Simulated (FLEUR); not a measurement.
**KTiS2: cost and accuracy of all numerical settings together**

Aim: see how far the moments of KTiS2 move with all numerical settings together, and what each rung costs.

Calculated with FLEUR MaX-R8.1; PBEsol with U = 3 eV on Ti d (around mean field); all-electron FLAPW, Dirac cores, scalar-relativistic bands.

Report form: the programs' logs are mostly left out.

## 1. The starting structure

The structure is trigonal, space group R-3m (No. 166). The conventional cell has a = 3.663 Å, b = 3.663 Å, c = 21.891 Å, α = 90.00°, β = 90.00°, γ = 120.00°. Nearest to K lie 6 S at 3.10 Å. Nearest to Ti lie 6 S at 2.52 Å. Nearest to S lie 3 Ti at 2.52 Å and 3 K at 3.10 Å. Farther neighbours and most contacts between anions are not listed.

Coordinates:

```
K Ti S
1.0
     1.83128    1.05729    7.29687
    -1.83128    1.05729    7.29687
     0.00000   -2.11458    7.29687
K Ti S
1 1 2
Direct
  0.50000 0.50000 0.50000
  0.00000 0.00000 0.00000
  0.72947 0.72947 0.72947
  0.27053 0.27053 0.27053
```

The cell comes from a database of computed structures and need not be the stable phase.

## 2. Rung 1 (Kmax 2.66 1/bohr, mesh 4×4×4), start ferro +

Kmax, the angular cutoffs and the mesh rise along the ladder, not all at every rung.

inpgen writes inp.xml from crystal.txt; cutoffs, mixing, functional, smearing and local orbitals are then set in the file. The k list default-1 (kpts.xml, not shown) is a Γ-centred 4×4×4 mesh; where the ranks do not divide the number of points, some are split in two of half the weight.

inp.xml

```
<?xml version="1.0" encoding="UTF-8" standalone="no"?>
<fleurInput fleurInputVersion="0.39">
   <comment>
      KTiS2
   </comment>
   <calculationSetup>
      <cutoffs Kmax="2.66" Gmax="8.0" GmaxXC="8.0" numbands="0"/>
      <scfLoop itmax="130" minDistance="0.0001" maxIterBroyd="15" imix="Anderson" alpha="0.05" precondParam="0.0" spinf="2.0" sdNocoIR="T"/>
      <coreElectrons ctail="T" frcor="F" kcrel="0" coretail_lmax="0"/>
      <xcFunctional name="PBEs" relativisticCorrections="F"/>
      <magnetism jspins="2"/>
      <soc l_soc="F" theta="0.0" phi="0.0" spav="F"/>
      <expertModes spex="0" secvar="F"/>
      <geometryOptimization l_f="F" forcealpha="1.0" forcemix="BFGS" epsdisp="0.00001" epsforce="0.00001"/>
      <ldaU l_linMix="F" mixParam="0.05" spinf="1.0"/>
   </calculationSetup>
   <cell>
      <bzIntegration valenceElectrons="33.0" mode="hist" fermiSmearingEnergy="0.00293995">
         <kPointListSelection listName="default-1"/>
         <xi:include xmlns:xi="http://www.w3.org/2001/XInclude" href="kpts.xml"> </xi:include>
      </bzIntegration>
      <xi:include xmlns:xi="http://www.w3.org/2001/XInclude" href="sym.xml"> </xi:include>
      <bulkLattice scale="1.0">
         <bravaisMatrix>
            <row-1>    3.4606137840291584     1.9979862997149860    13.7890861444107689</row-1>
            <row-2>   -3.4606137840291584     1.9979862997149860    13.7890861444107689</row-2>
            <row-3>    0.0000000000000000    -3.9959725996000470    13.7890861443918720</row-3>
         </bravaisMatrix>
      </bulkLattice>
   </cell>
   <atomSpecies>
      <species name="Potassium (K)" element="K" atomicNumber="19">
         <mtSphere radius="2.8" gridPoints="925" logIncrement="0.013"/>
         <atomicCutoffs lmax="6" lnonsphr="4"/>
         <electronConfig flipSpins="F">
            <coreConfig>(1s1/2) (2s1/2) (2p1/2) (2p3/2)</coreConfig>
            <valenceConfig>(3s1/2) (3p1/2) (3p3/2) (4s1/2)</valenceConfig>
            <stateOccupation state="(4s1/2)" spinUp="0.500000" spinDown="0.500000"/>
         </electronConfig>
         <energyParameters s="4" p="4" d="3" f="4"/>
         <lo type="SCLO" l="0" n="3" eDeriv="0"/>
         <lo type="SCLO" l="1" n="3" eDeriv="0"/>
      </species>
      <species name="Titanium (1.002" element="Ti" atomicNumber="22">
         <mtSphere radius="2.8" gridPoints="925" logIncrement="0.013"/>
         <atomicCutoffs lmax="6" lnonsphr="4"/>
         <electronConfig flipSpins="F">
            <coreConfig>(1s1/2) (2s1/2) (2p1/2) (2p3/2)</coreConfig>
            <valenceConfig>(3s1/2) (3p1/2) (3p3/2) (4s1/2) (3d3/2) (3d5/2)</valenceConfig>
            <stateOccupation state="(3d3/2)" spinUp="0.4" spinDown="0.4"/>
            <stateOccupation state="(3d5/2)" spinUp="1.101" spinDown="0.099"/>
         </electronConfig>
         <energyParameters s="4" p="4" d="3" f="4"/>
         <ldaU l="2" U="3.0" J="0.0" l_amf="T"/>
         <lo type="SCLO" l="0" n="3" eDeriv="0"/>
         <lo type="SCLO" l="1" n="3" eDeriv="0"/>
      </species>
      <species name="Sulfur (S)" element="S" atomicNumber="16">
         <mtSphere radius="1.83" gridPoints="605" logIncrement="0.019"/>
         <atomicCutoffs lmax="6" lnonsphr="4"/>
         <electronConfig flipSpins="F">
            <coreConfig>(1s1/2) (2s1/2) (2p1/2) (2p3/2)</coreConfig>
            <valenceConfig>(3s1/2) (3p1/2) (3p3/2)</valenceConfig>
            <stateOccupation state="(3p1/2)" spinUp="0.666667" spinDown="0.666667"/>
            <stateOccupation state="(3p3/2)" spinUp="1.333333" spinDown="1.333333"/>
         </electronConfig>
         <energyParameters s="3" p="3" d="3" f="4"/>
      </species>
   </atomSpecies>
   <atomGroups>
      <atomGroup species="Potassium (K)">
         <relPos label="                   1">1.000/2.000 1.000/2.000 1.000/2.000</relPos>
         <force calculate="T" relaxXYZ="TTT"/>
      </atomGroup>
      <atomGroup species="Titanium (1.002">
         <relPos label="                   2">.0000000000 .0000000000 .0000000000</relPos>
         <force calculate="T" relaxXYZ="TTT"/>
      </atomGroup>
      <atomGroup species="Sulfur (S)">
         <relPos label="                   3">-.2705260000 -.2705260000 -.2705260000</relPos>
         <relPos label="                   4">.2705260000 .2705260000 .2705260000</relPos>
         <force calculate="T" relaxXYZ="TTT"/>
      </atomGroup>
   </atomGroups>
   <output dos="F" band="F" slice="F">
      <bandDOS minEnergy="-.5*Htr" maxEnergy="0.5*Htr" sigma="0.015" storeEVData="T"/>
      <plotting iplot="0" polar="F">
         <plot TwoD="T" vec1="  1.0  0.0  0.0" vec2="  0.0  1.0  0.0" vec3="  0.0  0.0  1.0" zero="  0.0  0.0  0.0" file="plot"/>
      </plotting>
      <moessbauerParams electricFieldGradient="F" isomerShift="F" coreHyperfine="F" valenceHyperfine="F"/>
   </output>
</fleurInput>
```

crystal.txt

```
KTiS2
&input film=F cartesian=F /
1.83127795027  1.05728881752  7.29687014690
-1.83127795027  1.05728881752  7.29687014690
0.00000000000  -2.11457763513  7.29687014689
1.8897261246
1.0 1.0 1.0

4
19 0.50000000000  0.50000000000  0.50000000000
22 0.00000000000  0.00000000000  0.00000000000 : 1.002
16 0.72947400000  0.72947400000  0.72947400000
16 0.27052600000  0.27052600000  0.27052600000

&kpt div1=4 div2=4 div3=4 gamma=T /
```

Launch:

```console
> OMP_NUM_THREADS=1 inpgen -f crystal.txt > inpgen.log  # inp.xml is then edited as shown
> OMP_NUM_THREADS=1 mpirun -n 4 fleur_MPI > fleur.log
```

Run time: 26 s. Hardware: 4 MPI ranks of Arm Neoverse V1, shared host; peak memory 0.24 GiB; 1.7 min of CPU time.

Spin moment in the muffin-tin sphere by atom:

| atom | spin moment in the muffin-tin sphere (μB) |
| --- | --- |
| K1 | 0.003 |
| Ti2 | 0.728 |
| S3 | -0.013 |
| S4 | -0.013 |

Read from the output:

| Property | Result |
| --- | --- |
| free energy | -61262.0336 eV |
| program's band gap on this mesh (in a metal only a level spacing) | 0.03439 eV |
| magnetization | 0.8231 μB |
| final state | ferromagnetic |

After 39 cycles the largest moment stands at 0.728 μB.

## 3. Rung 2 (Kmax 3.28 1/bohr, mesh 4×4×4), start ferro +

Changes to inp.xml since step 2:

```diff
@@ -6,3 +6,3 @@
    <calculationSetup>
-      <cutoffs Kmax="2.66" Gmax="8.0" GmaxXC="8.0" numbands="0"/>
+      <cutoffs Kmax="3.28" Gmax="9.8" GmaxXC="9.8" numbands="0"/>
       <scfLoop itmax="130" minDistance="0.0001" maxIterBroyd="15" imix="Anderson" alpha="0.05" precondParam="0.0" spinf="2.0" sdNocoIR="T"/>
@@ -33,3 +33,3 @@
          <mtSphere radius="2.8" gridPoints="925" logIncrement="0.013"/>
-         <atomicCutoffs lmax="6" lnonsphr="4"/>
+         <atomicCutoffs lmax="6" lnonsphr="6"/>
          <electronConfig flipSpins="F">
@@ -45,3 +45,3 @@
          <mtSphere radius="2.8" gridPoints="925" logIncrement="0.013"/>
-         <atomicCutoffs lmax="6" lnonsphr="4"/>
+         <atomicCutoffs lmax="6" lnonsphr="6"/>
          <electronConfig flipSpins="F">
@@ -59,3 +59,3 @@
          <mtSphere radius="1.83" gridPoints="605" logIncrement="0.019"/>
-         <atomicCutoffs lmax="6" lnonsphr="4"/>
+         <atomicCutoffs lmax="6" lnonsphr="6"/>
          <electronConfig flipSpins="F">
```

crystal.txt is that of step 2.

Elapsed: 48 s, on 4 MPI ranks; peak memory 0.27 GiB; 3.2 min of CPU time.

Spin moment in the muffin-tin sphere by atom:

| atom | spin moment in the muffin-tin sphere (μB) |
| --- | --- |
| K1 | 0.000 |
| Ti2 | 0.419 |
| S3 | -0.009 |
| S4 | -0.009 |

Read from the output:

```
free energy                                                       : -61263.9887 eV
program's band gap on this mesh (in a metal only a level spacing) : 0.06978 eV
magnetization                                                     : 0.4534 μB
final state                                                       : ferromagnetic
```

The largest moment moves by -0.31 μB from rung 1, at 1.9 times its CPU time.

## 4. Rung 3 (Kmax 4.1 1/bohr, mesh 8×8×8), start ferro +

The k list default-1 (kpts.xml, not shown) is a Γ-centred 8×8×8 mesh.

Changes to inp.xml since step 3:

```diff
@@ -6,3 +6,3 @@
    <calculationSetup>
-      <cutoffs Kmax="3.28" Gmax="9.8" GmaxXC="9.8" numbands="0"/>
+      <cutoffs Kmax="4.1" Gmax="12.3" GmaxXC="12.3" numbands="0"/>
       <scfLoop itmax="130" minDistance="0.0001" maxIterBroyd="15" imix="Anderson" alpha="0.05" precondParam="0.0" spinf="2.0" sdNocoIR="T"/>
@@ -33,3 +33,3 @@
          <mtSphere radius="2.8" gridPoints="925" logIncrement="0.013"/>
-         <atomicCutoffs lmax="6" lnonsphr="6"/>
+         <atomicCutoffs lmax="8" lnonsphr="6"/>
          <electronConfig flipSpins="F">
@@ -45,3 +45,3 @@
          <mtSphere radius="2.8" gridPoints="925" logIncrement="0.013"/>
-         <atomicCutoffs lmax="6" lnonsphr="6"/>
+         <atomicCutoffs lmax="8" lnonsphr="6"/>
          <electronConfig flipSpins="F">
@@ -59,3 +59,3 @@
          <mtSphere radius="1.83" gridPoints="605" logIncrement="0.019"/>
-         <atomicCutoffs lmax="6" lnonsphr="6"/>
+         <atomicCutoffs lmax="8" lnonsphr="6"/>
          <electronConfig flipSpins="F">
```

Changes to crystal.txt since step 3:

```diff
@@ -14,2 +14,2 @@
 
-&kpt div1=4 div2=4 div3=4 gamma=T /
+&kpt div1=8 div2=8 div3=8 gamma=T /
```

Run time: 5 min. Hardware: 4 MPI ranks; peak memory 0.39 GiB; 20 min of CPU time.

Numbers from this step:

| Item | Value |
| --- | --- |
| free energy | -61264.0992 eV |
| program's band gap on this mesh (in a metal only a level spacing) | 0.01529 eV |
| magnetization | 0.9816 μB |
| final state | ferromagnetic |
| largest moment | 0.8387 μB |

The largest moment moves by +0.42 μB from rung 2, at 6.2 times its CPU time.

## 5. Rung 4 (Kmax 4.71 1/bohr, mesh 10×10×10), start ferro +

The k list default-1 (kpts.xml, not shown) is a Γ-centred 10×10×10 mesh.

Changes to inp.xml since step 4:

```diff
@@ -6,3 +6,3 @@
    <calculationSetup>
-      <cutoffs Kmax="4.1" Gmax="12.3" GmaxXC="12.3" numbands="0"/>
+      <cutoffs Kmax="4.71" Gmax="14.1" GmaxXC="14.1" numbands="0"/>
       <scfLoop itmax="130" minDistance="0.0001" maxIterBroyd="15" imix="Anderson" alpha="0.05" precondParam="0.0" spinf="2.0" sdNocoIR="T"/>
@@ -33,3 +33,3 @@
          <mtSphere radius="2.8" gridPoints="925" logIncrement="0.013"/>
-         <atomicCutoffs lmax="8" lnonsphr="6"/>
+         <atomicCutoffs lmax="10" lnonsphr="8"/>
          <electronConfig flipSpins="F">
@@ -45,3 +45,3 @@
          <mtSphere radius="2.8" gridPoints="925" logIncrement="0.013"/>
-         <atomicCutoffs lmax="8" lnonsphr="6"/>
+         <atomicCutoffs lmax="10" lnonsphr="8"/>
          <electronConfig flipSpins="F">
@@ -59,3 +59,3 @@
          <mtSphere radius="1.83" gridPoints="605" logIncrement="0.019"/>
-         <atomicCutoffs lmax="8" lnonsphr="6"/>
+         <atomicCutoffs lmax="10" lnonsphr="8"/>
          <electronConfig flipSpins="F">
```

Changes to crystal.txt since step 4:

```diff
@@ -14,2 +14,2 @@
 
-&kpt div1=8 div2=8 div3=8 gamma=T /
+&kpt div1=10 div2=10 div3=10 gamma=T /
```

Run time: 21 min. Hardware: 4 MPI ranks; peak memory 0.57 GiB; 84 min of CPU time.

This step gave:

* free energy: -61264.1417 eV
* program's band gap on this mesh (in a metal only a level spacing): 0.01064 eV
* magnetization: 0.9812 μB
* final state: ferromagnetic
* largest moment: 0.8397 μB

The largest moment is that of rung 3, at 4.2 times its CPU time.

## 6. Side by side

Ladder, by row:

| rung | Kmax (1/bohr) | mesh | lmax, lnonsphr | state from the first start | moment, first (μB) | CPU time (s), all starts |
| --- | --- | --- | --- | --- | --- | --- |
| 1 | 2.66 | 4x4x4 | 6, 4 | ferromagnetic | 0.7278 | 103.6 |
| 2 | 3.28 | 4x4x4 | 6, 6 | ferromagnetic | 0.4192 | 192.5 |
| 3 | 4.1 | 8x8x8 | 8, 6 | ferromagnetic | 0.8387 | 1199 |
| 4 | 4.71 | 10x10x10 | 10, 8 | ferromagnetic | 0.8397 | 5056 |

## 7. What came out

```yaml
range_of_the_moment_in_the_table_first_start: 0.419 to 0.840 μB
range_of_cpu_time: 1.7 min to 84 min
first_rung_from_which_all_stay_within_0p03_mu_b_of_the_last: 3
```

**Reading.** From rung 3 on the result stays within 9.6e-4 μB of the last rung, inside the margin of 0.03 μB set for it, at 24 % of the last rung's cost. Only the parallel order fits this cell, so the ladder says nothing of other orders.

[Logs and program files are shortened in this print: banners, set-up blocks, solver, clock and traceback lines can be left out without a mark of their own.]

[Logs are printed without paths, hosts, clocks, repeated set-up lines and the standing remarks that a program may print on its own settings, such as how far it seeks lower states.]

[Hosts, paths, dates, database ids (printed as entryN), source tags and the programs' standing remarks are cut or masked in the printed files.]

[Where a cell is said to come from a database of computed structures, the database is the Materials Project.]
